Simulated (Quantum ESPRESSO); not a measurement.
# InP: the gap against the share of exact exchange, part 2 of 3

Aim: the gap of InP for a series of mixing parameters, and the slope.

Quantum ESPRESSO 7.5; DFT PBE, scalar-relativistic, plane waves, PseudoDojo norm-conserving pseudopotentials, table sr-pbe-0.4.1-standard (the session's first sound run).

So far, gap on the ground-state mesh (eV): step 2 (ground state) 0.711.

The database entry behind the starting cell differs from later determinations by our own check (0.1 to 0.3 % short, probably kX units), so it need not match the best structure at ambient conditions.

## 3. Hybrid run, α = 0.01

A share α of the semilocal exchange (in the screened form, of its short-range part) is replaced by exact exchange; cell, mesh and files are the same in all hybrid runs, which are listed by α.

This step: DFT HSE-type hybrid, scalar-relativistic, plane waves, PseudoDojo norm-conserving pseudopotentials, table sr-pbe-0.4.1-standard (Quantum ESPRESSO 7.5).

scf.in

```
&CONTROL
  calculation = 'scf'
  prefix      = 'x'
  outdir      = './tmp'
  pseudo_dir  = './pseudo'
  tprnfor     = .false.
  tstress     = .false.
/
&SYSTEM
  ibrav        = 0
  nat          = 2
  ntyp         = 2
  ecutwfc      = 70.0
  input_dft    = 'hse'
  occupations  = 'fixed'
  nbnd         = 11
  nqx1         = 3
  nqx2         = 3
  nqx3         = 3
  ecutfock     = 105
  exx_fraction = 0.01
/
&ELECTRONS
  conv_thr         = 1.0d-08
  mixing_beta      = 0.7
  electron_maxstep = 100
/
ATOMIC_SPECIES
 In    114.8180  In.upf
 P      30.9738  P.upf
CELL_PARAMETERS angstrom
     0.000000000    2.930500000    2.930500000
     2.930500000    0.000000000    2.930500000
     2.930500000    2.930500000    0.000000000
ATOMIC_POSITIONS crystal
 In     0.000000000   0.000000000   0.000000000
 P      0.750000000   0.750000000   0.750000000
K_POINTS automatic
 6 6 6 0 0 0
```

Started as:

```sh
> OMP_NUM_THREADS=1 mpirun -n 4 pw.x -nk 4 -in scf.in > scf.out
```

What it wrote:

```text
[banner, memory and clock lines left out]
Program PWSCF v.7.5

     IMPORTANT: XC functional enforced from input :
     Exchange-correlation= HSE
                           (   1   4  12   4   0   0   0)
     EXX-fraction              =        0.25
     Any further DFT definition will be discarded
     Please, verify this is what you really want

     EXX fraction changed:   0.01
     Message from routine setup :
     BEWARE: nonlinear core correction is not consistent with hybrid XC
     Message from routine setup:
     using ibrav=0 with symmetry is DISCOURAGED, use correct ibrav instead

     EXX: q-point mesh:     3    3    3
     EXX: setup a grid of 189 q-points centered on each k-point
     (set verbosity='high' to see the list)

     G-vector sticks info

     bravais-lattice index     =            0
     lattice parameter (alat)  =       7.8317  a.u.
     unit-cell volume          =     339.6658 (a.u.)^3
     number of atoms/cell      =            2
     number of atomic types    =            2
     number of electrons       =        18.00
     number of Kohn-Sham states=           11
     kinetic-energy cutoff     =      70.0000  Ry
     charge density cutoff     =     280.0000  Ry
     cutoff for Fock operator  =     105.0000  Ry
     scf convergence threshold =      1.0E-08
     mixing beta               =       0.7000
     number of iterations used =            8  plain     mixing
     Exchange-correlation= HSE
                           (   1   4  12   4   0   0   0)
     EXX-fraction              =        0.01

     celldm(1)=   7.831692  celldm(2)=   0.000000  celldm(3)=   0.000000
     celldm(4)=   0.000000  celldm(5)=   0.000000  celldm(6)=   0.000000

     crystal axes: (cart. coord. in units of alat)
               a(1) = (   0.000000   0.707107   0.707107 )
               a(2) = (   0.707107   0.000000   0.707107 )
               a(3) = (   0.707107   0.707107   0.000000 )

     reciprocal axes: (cart. coord. in units 2 pi/alat)
               b(1) = ( -0.707107  0.707107  0.707107 )
               b(2) = (  0.707107 -0.707107  0.707107 )
               b(3) = (  0.707107  0.707107 -0.707107 )

     PseudoPot. # 1 for In read from file:
     ./pseudo/In.upf
     Pseudo is Norm-conserving + core correction, Zval = 13.0
     Using radial grid of 1964 points,  6 beta functions with:
                l(1) =   0
                l(2) =   0
                l(3) =   1
                l(4) =   1
                l(5) =   2
                l(6) =   2

     PseudoPot. # 2 for P  read from file:
     ./pseudo/P.upf
     Pseudo is Norm-conserving + core correction, Zval =  5.0
     Using radial grid of 1298 points,  6 beta functions with:
                l(1) =   0
                l(2) =   0
                l(3) =   1
                l(4) =   1
                l(5) =   2
                l(6) =   2

     atomic species   valence    mass     pseudopotential
     In               13.00   114.81800     In( 1.00)
     P                 5.00    30.97380     P ( 1.00)

     24 Sym. Ops. (no inversion) found

   Cartesian axes

     site n.     atom                  positions (alat units)
         1        In     tau(   1) = (   0.0000000   0.0000000   0.0000000  )
         2        P      tau(   2) = (   1.0606602   1.0606602   1.0606602  )

     number of k points=    16
                       cart. coord. in units 2pi/alat
        k(    1) = (   0.0000000   0.0000000   0.0000000), wk =   0.0092593
        k(    2) = (   0.1178511   0.1178511  -0.1178511), wk =   0.0740741
        k(    3) = (   0.2357023   0.2357023  -0.2357023), wk =   0.0740741
        k(    4) = (  -0.3535534  -0.3535534   0.3535534), wk =   0.0370370
        k(    5) = (   0.2357023   0.0000000  -0.0000000), wk =   0.0555556
        k(    6) = (   0.3535534   0.1178511  -0.1178511), wk =   0.2222222
        k(    7) = (  -0.2357023  -0.4714045   0.4714045), wk =   0.2222222
        k(    8) = (  -0.1178511  -0.3535534   0.3535534), wk =   0.2222222
        k(    9) = (   0.0000000  -0.2357023   0.2357023), wk =   0.1111111
        k(   10) = (   0.4714045   0.0000000  -0.0000000), wk =   0.0555556
        k(   11) = (  -0.1178511  -0.5892557   0.5892557), wk =   0.2222222
        k(   12) = (  -0.0000000  -0.4714045   0.4714045), wk =   0.1111111
        k(   13) = (  -0.7071068   0.0000000   0.0000000), wk =   0.0277778
        k(   14) = (  -0.2357023  -0.4714045   0.7071068), wk =   0.2222222
        k(   15) = (  -0.1178511  -0.3535534   0.5892557), wk =   0.2222222
        k(   16) = (  -0.7071068   0.2357023   0.0000000), wk =   0.1111111

     Dense  grid:    26813 G-vectors     FFT dimensions: (  45,  45,  45)

     EXX: ACE will be initialized later

     Initial potential from superposition of free atoms

     starting charge      17.9960, renormalised to      18.0000
     Starting wfcs are   13 randomized atomic wfcs

     per-process dynamical memory:    23.5 Mb

     Self-consistent Calculation

     iteration #  1     ecut=    70.00 Ry     beta= 0.70
     Davidson diagonalization with overlap
     ethr =  1.00E-02,  avg # of iterations =  3.8

     Threshold (ethr) on eigenvalues was too large:
     Diagonalizing with lowered threshold

     Davidson diagonalization with overlap
     ethr =  5.73E-04,  avg # of iterations =  1.8

     total energy              =    -146.75131347 Ry
     estimated scf accuracy    <       0.10511408 Ry

     iteration #  2     ecut=    70.00 Ry     beta= 0.70
     Davidson diagonalization with overlap
     ethr =  5.84E-04,  avg # of iterations =  2.4

     total energy              =    -146.78107035 Ry
     estimated scf accuracy    <       0.02986675 Ry

     iteration #  3     ecut=    70.00 Ry     beta= 0.70
     Davidson diagonalization with overlap
     ethr =  1.66E-04,  avg # of iterations =  2.0

     total energy              =    -146.78645459 Ry
     estimated scf accuracy    <       0.00059539 Ry

     iteration #  4     ecut=    70.00 Ry     beta= 0.70
     Davidson diagonalization with overlap
     ethr =  3.31E-06,  avg # of iterations =  6.2

     total energy              =    -146.78664289 Ry
     estimated scf accuracy    <       0.00018069 Ry

     iteration #  5     ecut=    70.00 Ry     beta= 0.70
     Davidson diagonalization with overlap
     ethr =  1.00E-06,  avg # of iterations =  2.0

     total energy              =    -146.78666971 Ry
     estimated scf accuracy    <       0.00000602 Ry

     iteration #  6     ecut=    70.00 Ry     beta= 0.70
     Davidson diagonalization with overlap
     ethr =  3.35E-08,  avg # of iterations =  4.1

     total energy              =    -146.78667246 Ry
[...]
6.7059   9.8419  11.6208

          k = 0.4714 0.0000-0.0000 (  3347 PWs)   bands (ev):

    -7.2411  -7.0218  -7.0218  -6.9863  -6.9238  -2.8746   2.6946   5.2503
     5.2503   9.1986  10.0000

          k =-0.1179-0.5893 0.5893 (  3363 PWs)   bands (ev):

    -7.2576  -7.0188  -7.0090  -6.9840  -6.9230  -2.2208   1.7430   4.3621
     5.1028   9.3905  10.5885

          k =-0.0000-0.4714 0.4714 (  3352 PWs)   bands (ev):

    -7.2384  -7.0383  -7.0199  -6.9636  -6.9379  -2.1464   1.6745   3.7595
     5.4804   9.7615  12.2491

          k =-0.7071 0.0000 0.0000 (  3338 PWs)   bands (ev):

    -7.2803  -7.0005  -6.9950  -6.9950  -6.9151  -1.9996   1.3939   4.8283
     4.8283   8.9084   9.4110

          k =-0.2357-0.4714 0.7071 (  3360 PWs)   bands (ev):

    -7.2278  -7.0446  -7.0264  -6.9690  -6.9317  -2.6251   2.2597   4.4427
     5.4338  10.7009  10.9428

          k =-0.1179-0.3536 0.5893 (  3346 PWs)   bands (ev):

    -7.2373  -7.0451  -7.0159  -6.9633  -6.9365  -2.1454   1.6329   4.0507
     5.0715  10.8025  11.4297

          k =-0.7071 0.2357 0.0000 (  3358 PWs)   bands (ev):

    -7.2565  -7.0269  -7.0035  -6.9772  -6.9282  -1.9413   1.5041   4.3407
     4.3662  10.4308  10.7706

     highest occupied, lowest unoccupied level (ev):     7.1479    7.8573

!    total energy              =    -146.78667259 Ry
     estimated scf accuracy    <          8.5E-11 Ry

     convergence has been achieved in   8 iterations

     Using ACE for calculation of exact exchange

     EXX grid:     6183 G-vectors     FFT dimensions: (  25,  25,  25)
     ACE projected onto    11 (nbndproj) and applied to    11 (nbnd) bands

     EXX: now go back to refine exchange calculation

     per-process dynamical memory:   543.1 Mb

     Self-consistent Calculation

     iteration #  1     ecut=    70.00 Ry     beta= 0.70
     Davidson diagonalization with overlap
     ethr =  4.02E-10,  avg # of iterations =  9.0

     total energy              =    -146.52775173 Ry
     estimated scf accuracy    <       0.00004584 Ry

     iteration #  2     ecut=    70.00 Ry     beta= 0.70
     Davidson diagonalization with overlap
     ethr =  2.55E-07,  avg # of iterations =  2.0

     total energy              =    -146.52776590 Ry
     estimated scf accuracy    <       0.00000543 Ry

     iteration #  3     ecut=    70.00 Ry     beta= 0.70
     Davidson diagonalization with overlap
     ethr =  3.02E-08,  avg # of iterations =  2.0

     total energy              =    -146.52776719 Ry
     estimated scf accuracy    <       0.00000006 Ry

     iteration #  4     ecut=    70.00 Ry     beta= 0.70
     Davidson diagonalization with overlap
     ethr =  3.20E-10,  avg # of iterations =  3.9

     End of self-consistent calculation

          k = 0.0000 0.0000 0.0000 (  3383 PWs)   bands (ev):

[...]
k = 0.1179 0.1179-0.1179 (  3365 PWs)   bands (ev):

[...]
k = 0.2357 0.2357-0.2357 (  3386 PWs)   bands (ev):

[...]
k =-0.3536-0.3536 0.3536 (  3354 PWs)   bands (ev):

[...]
k = 0.2357 0.0000-0.0000 (  3375 PWs)   bands (ev):

[...]
k = 0.3536 0.1179-0.1179 (  3366 PWs)   bands (ev):

[...]
k =-0.2357-0.4714 0.4714 (  3351 PWs)   bands (ev):

[...]
k =-0.1179-0.3536 0.3536 (  3366 PWs)   bands (ev):

[...]
k = 0.0000-0.2357 0.2357 (  3377 PWs)   bands (ev):

[...]
k = 0.4714 0.0000-0.0000 (  3347 PWs)   bands (ev):

[...]
k =-0.1179-0.5893 0.5893 (  3363 PWs)   bands (ev):

[...]
k =-0.0000-0.4714 0.4714 (  3352 PWs)   bands (ev):

[...]
k =-0.7071 0.0000 0.0000 (  3338 PWs)   bands (ev):

[...]
k =-0.2357-0.4714 0.7071 (  3360 PWs)   bands (ev):

[...]
k =-0.1179-0.3536 0.5893 (  3346 PWs)   bands (ev):

[...]
k =-0.7071 0.2357 0.0000 (  3358 PWs)   bands (ev):

[...]
highest occupied, lowest unoccupied level (ev):     7.1327    7.8690

!    total energy              =    -146.52776722 Ry
     estimated scf accuracy    <          3.8E-09 Ry

     convergence has been achieved in   4 iterations

     Using ACE for calculation of exact exchange
     ACE projected onto    11 (nbndproj) and applied to    11 (nbnd) bands

     total energy              =    -146.52776733 Ry
     Harris-Foulkes estimate   =    -146.52776733 Ry
     est. exchange err (dexx)  =       0.00000011 Ry
     - averaged Fock potential =       0.24077967 Ry
     + Fock energy (ACE)       =      -0.12037186 Ry

     EXX: now go back to refine exchange calculation

     per-process dynamical memory:   539.5 Mb

     Self-consistent Calculation

     iteration #  1     ecut=    70.00 Ry     beta= 0.70
     Davidson diagonalization with overlap
     ethr =  3.20E-10,  avg # of iterations =  1.3

     Threshold (ethr) on eigenvalues was too large:
     Diagonalizing with lowered threshold

     Davidson diagonalization with overlap
     ethr =  3.37E-12,  avg # of iterations =  4.0

     End of self-consistent calculation

          k = 0.0000 0.0000 0.0000 (  3383 PWs)   bands (ev):

[...]
k = 0.1179 0.1179-0.1179 (  3365 PWs)   bands (ev):

[...]
k = 0.2357 0.2357-0.2357 (  3386 PWs)   bands (ev):

[...]
k =-0.3536-0.3536 0.3536 (  3354 PWs)   bands (ev):

[...]
k = 0.2357 0.0000-0.0000 (  3375 PWs)   bands (ev):

[...]
k = 0.3536 0.1179-0.1179 (  3366 PWs)   bands (ev):

[...]
k =-0.2357-0.4714 0.4714 (  3351 PWs)   bands (ev):

[...]
k =-0.1179-0.3536 0.3536 (  3366 PWs)   bands (ev):

[...]
k = 0.0000-0.2357 0.2357 (  3377 PWs)   bands (ev):

    -7.1952  -7.0954  -7.0897  -6.9770  -6.9640  -3.6380   3.7130   5.4302
     6.6896   9.8548  11.6339

          k = 0.4714 0.0000-0.0000 (  3347 PWs)   bands (ev):

    -7.2684  -7.0449  -7.0449  -7.0083  -6.9452  -2.9329   2.6622   5.2244
     5.2244   9.2080  10.0149

          k =-0.1179-0.5893 0.5893 (  3363 PWs)   bands (ev):

    -7.2853  -7.0418  -7.0321  -7.0062  -6.9446  -2.2747   1.7033   4.3355
     5.0752   9.4015  10.6024

          k =-0.0000-0.4714 0.4714 (  3352 PWs)   bands (ev):

    -7.2661  -7.0615  -7.0430  -6.9854  -6.9594  -2.2001   1.6348   3.7304
     5.4555   9.7745  12.2700

          k =-0.7071 0.0000 0.0000 (  3338 PWs)   bands (ev):

    -7.3081  -7.0229  -7.0178  -7.0178  -6.9368  -2.0522   1.3519   4.7987
     4.7987   8.9175   9.4234

          k =-0.2357-0.4714 0.7071 (  3360 PWs)   bands (ev):

    -7.2552  -7.0680  -7.0496  -6.9912  -6.9533  -2.6811   2.2235   4.4168
     5.4131  10.7151  10.9566

          k =-0.1179-0.3536 0.5893 (  3346 PWs)   bands (ev):

    -7.2650  -7.0684  -7.0389  -6.9853  -6.9582  -2.1985   1.5924   4.0228
     5.0487  10.8175  11.4443

          k =-0.7071 0.2357 0.0000 (  3358 PWs)   bands (ev):

    -7.2843  -7.0499  -7.0265  -6.9995  -6.9499  -1.9930   1.4626   4.3137
     4.3389  10.4428  10.7855

     highest occupied, lowest unoccupied level (ev):     7.1329    7.8692

!    total energy              =    -146.52776733 Ry
     estimated scf accuracy    <          8.7E-10 Ry

     convergence has been achieved in   1 iterations

     Using ACE for calculation of exact exchange
     ACE projected onto    11 (nbndproj) and applied to    11 (nbnd) bands

!!   total energy              =    -146.52776733 Ry
     Harris-Foulkes estimate   =    -146.52776733 Ry
     est. exchange err (dexx)  =          1.3E-11 Ry
     - averaged Fock potential =       0.24074352 Ry
     + Fock energy (ACE)       =      -0.12037166 Ry

     EXX self-consistency reached

     XML data file, charge density, pseudopotentials, collected wavefunctions
```

Wall time 18 s (4 MPI ranks of Arm Neoverse V2, shared host); peak memory 0.56 GiB; 70 s of CPU time.

This step gave:

- free energy: -1993.6118 eV
- energy per atom: -996.8059 eV
- gap on the mesh of this run: 0.7363 eV

At α = 0.01 the gap is 0.736 eV.

## 4. Hybrid run, α = 0.05

Against step 3, at the same geometry, the exact exchange changes.

scf.in, as its differences from that of step 3:

```diff
@@ -20,3 +20,3 @@
   ecutfock     = 105
-  exx_fraction = 0.01
+  exx_fraction = 0.05
 /
```

What it wrote:

```text
[banner, memory and clock lines left out]
Program PWSCF v.7.5

     IMPORTANT: XC functional enforced from input :
     Exchange-correlation= HSE
                           (   1   4  12   4   0   0   0)
     EXX-fraction              =        0.25
     Any further DFT definition will be discarded
     Please, verify this is what you really want

     EXX fraction changed:   0.05
     Message from routine setup :
     BEWARE: nonlinear core correction is not consistent with hybrid XC
[...]
estimated scf accuracy    <          1.9E-09 Ry

     convergence has been achieved in   1 iterations

     Using ACE for calculation of exact exchange
     ACE projected onto    11 (nbndproj) and applied to    11 (nbnd) bands

!!   total energy              =    -145.49273939 Ry
     Harris-Foulkes estimate   =    -145.49273939 Ry
     est. exchange err (dexx)  =          5.6E-11 Ry
     - averaged Fock potential =       1.20226763 Ry
     + Fock energy (ACE)       =      -0.60113371 Ry

     EXX self-consistency reached

     XML data file, charge density, pseudopotentials, collected wavefunctions
```

Wall time 23 s (4 MPI ranks); peak memory 0.56 GiB.

At α = 0.05 the gap is 0.846 eV, +110 meV from α = 0.01.

## 5. Hybrid run, α = 0.1

The geometry of step 4 again, with the exact exchange changed.

scf.in, as its differences from that of step 4:

```diff
@@ -20,3 +20,3 @@
   ecutfock     = 105
-  exx_fraction = 0.05
+  exx_fraction = 0.1
 /
```

What it wrote:

```text
[banner, memory and clock lines left out]
Program PWSCF v.7.5

     IMPORTANT: XC functional enforced from input :
     Exchange-correlation= HSE
                           (   1   4  12   4   0   0   0)
     EXX-fraction              =        0.25
     Any further DFT definition will be discarded
     Please, verify this is what you really want

     EXX fraction changed:   0.10
     Message from routine setup :
     BEWARE: nonlinear core correction is not consistent with hybrid XC
[...]
convergence has been achieved in   2 iterations

     Using ACE for calculation of exact exchange
     ACE projected onto    11 (nbndproj) and applied to    11 (nbnd) bands
     BEWARE: negative dexx:  -0.261E-09

!!   total energy              =    -144.20029460 Ry
     Harris-Foulkes estimate   =    -144.20029461 Ry
     est. exchange err (dexx)  =          2.6E-10 Ry
     - averaged Fock potential =       2.40089782 Ry
     + Fock energy (ACE)       =      -1.20044890 Ry

     EXX self-consistency reached

     XML data file, charge density, pseudopotentials, collected wavefunctions
```

Elapsed: 24 s, on 4 MPI ranks; peak memory 0.56 GiB.

At α = 0.1 the gap is 0.986 eV, +140 meV from α = 0.05.

## 6. Hybrid run, α = 0.15

The geometry of step 5 again, with the exact exchange changed.

scf.in, as its differences from that of step 5:

```diff
@@ -20,3 +20,3 @@
   ecutfock     = 105
-  exx_fraction = 0.1
+  exx_fraction = 0.15
 /
```

What it wrote:

```text
[banner, memory and clock lines left out]
Program PWSCF v.7.5

     IMPORTANT: XC functional enforced from input :
     Exchange-correlation= HSE
                           (   1   4  12   4   0   0   0)
     EXX-fraction              =        0.25
     Any further DFT definition will be discarded
     Please, verify this is what you really want

     EXX fraction changed:   0.15
     Message from routine setup :
     BEWARE: nonlinear core correction is not consistent with hybrid XC
[...]
convergence has been achieved in   1 iterations

     Using ACE for calculation of exact exchange
     ACE projected onto    11 (nbndproj) and applied to    11 (nbnd) bands
     BEWARE: negative dexx:  -0.160E-08

!!   total energy              =    -142.90934803 Ry
     Harris-Foulkes estimate   =    -142.90934803 Ry
     est. exchange err (dexx)  =          1.6E-09 Ry
     - averaged Fock potential =       3.59586723 Ry
     + Fock energy (ACE)       =      -1.79793390 Ry

     EXX self-consistency reached

     XML data file, charge density, pseudopotentials, collected wavefunctions
```

Wall time 29 s (4 MPI ranks); peak memory 0.56 GiB; 1.9 min of CPU time.

At α = 0.15 the gap is 1.130 eV, +144 meV from α = 0.1.

## 7. Hybrid run, α = 0.2

The geometry of step 6 again, with the exact exchange changed.

scf.in, as its differences from that of step 6:

```diff
@@ -20,3 +20,3 @@
   ecutfock     = 105
-  exx_fraction = 0.15
+  exx_fraction = 0.2
 /
```

What it wrote:

```text
[banner, memory and clock lines left out]
Program PWSCF v.7.5

     IMPORTANT: XC functional enforced from input :
     Exchange-correlation= HSE
                           (   1   4  12   4   0   0   0)
     EXX-fraction              =        0.25
     Any further DFT definition will be discarded
     Please, verify this is what you really want

     EXX fraction changed:   0.20
     Message from routine setup :
     BEWARE: nonlinear core correction is not consistent with hybrid XC
[...]
estimated scf accuracy    <          1.7E-09 Ry

     convergence has been achieved in   2 iterations

     Using ACE for calculation of exact exchange
     ACE projected onto    11 (nbndproj) and applied to    11 (nbnd) bands

!!   total energy              =    -141.61991011 Ry
     Harris-Foulkes estimate   =    -141.61991011 Ry
     est. exchange err (dexx)  =          3.4E-09 Ry
     - averaged Fock potential =       4.78715788 Ry
     + Fock energy (ACE)       =      -2.39358207 Ry

     EXX self-consistency reached

     XML data file, charge density, pseudopotentials, collected wavefunctions
```

Wall time 29 s (4 MPI ranks); peak memory 0.56 GiB.

At α = 0.2 the gap is 1.277 eV, +147 meV from α = 0.15.

(Part 2 of 3 ends here.)

[Launcher and loader lines and one remark on files are left out of these logs.]

[Logs are printed without paths, hosts, clocks, repeated set-up lines and the standing remarks that a program may print on its own settings, such as how far it seeks lower states.]

[Hosts, paths, dates, database ids (printed as entryN), source tags and the programs' standing remarks are cut or masked in the printed files.]
